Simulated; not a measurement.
All by the program, PBE, independent particles, without spin-orbit coupling, without spin polarisation; meshes and broadenings differ.

Order these by least direct gap, lowest first.
A. AlN (P6_3mc), 10.5 Å³ an atom
B. AlAs (F-43m), 22.7 Å³ an atom
C. BN (P6_3/mmc), 9.0 Å³ an atom
D. Al2O3 (R-3c), 8.5 Å³ an atom

B (2.05 eV), A (4.21 eV), C (4.66 eV), D (6.22 eV).

For reference: AlN, least direct gap 4.21 eV, ε∞ = 4.59 along the first axis, strongest peak along the first axis at 7.94 eV; BN, least direct gap 4.66 eV, ε∞ = 4.84 along the first axis, strongest peak along the first axis at 5.71 eV; Al2O3, least direct gap 6.22 eV, ε∞ = 3.33 along the first axis, strongest peak along the first axis at 11.24 eV; AlAs, least direct gap 2.05 eV, ε∞ = 9.87 along the first axis, strongest peak along the first axis at 4.25 eV.

Wall times in the study that this comes from, which may hold more runs than are used here (PBE, cutoff 420 eV), on shared hosts:

| run | formula | atoms | k-mesh | dense mesh | hardware | wall time |
| --- | --- | --- | --- | --- | --- | --- |
| SCF and bands | AlN | 4 | 8×8×5 | – | 4 threads of Intel Xeon Platinum 8375C at 2.90GHz (Ice Lake) | 1.2 s |
| SCF and optical response | AlN | 4 | 8×8×5 | 12×12×7 | 4 threads of Intel Xeon Platinum 8375C at 2.90GHz (Ice Lake) | 15 s |
| SCF and bands | BN | 4 | 11×11×4 | – | 4 threads of Intel Xeon at 2.50GHz (Skylake/Cascade Lake) | 1.8 s |
| SCF and optical response | BN | 4 | 11×11×4 | 12×12×4 | 4 threads of Intel Xeon at 2.50GHz (Skylake/Cascade Lake) | 24 s |
| SCF and bands | Al2O3 | 10 | 6×6×6 | – | 4 threads of Intel Xeon at 2.70GHz | 4.3 s |
| SCF and optical response | Al2O3 | 10 | 6×6×6 | 6×6×6 | 4 threads of Intel Xeon at 2.70GHz | 30 s |
| SCF and bands | AlAs | 2 | 7×7×7 | – | 4 threads of Arm Neoverse V1 | 1.2 s |
| SCF and optical response | AlAs | 2 | 7×7×7 | 10×10×10 | 4 threads of Arm Neoverse V1 | 9.1 s |
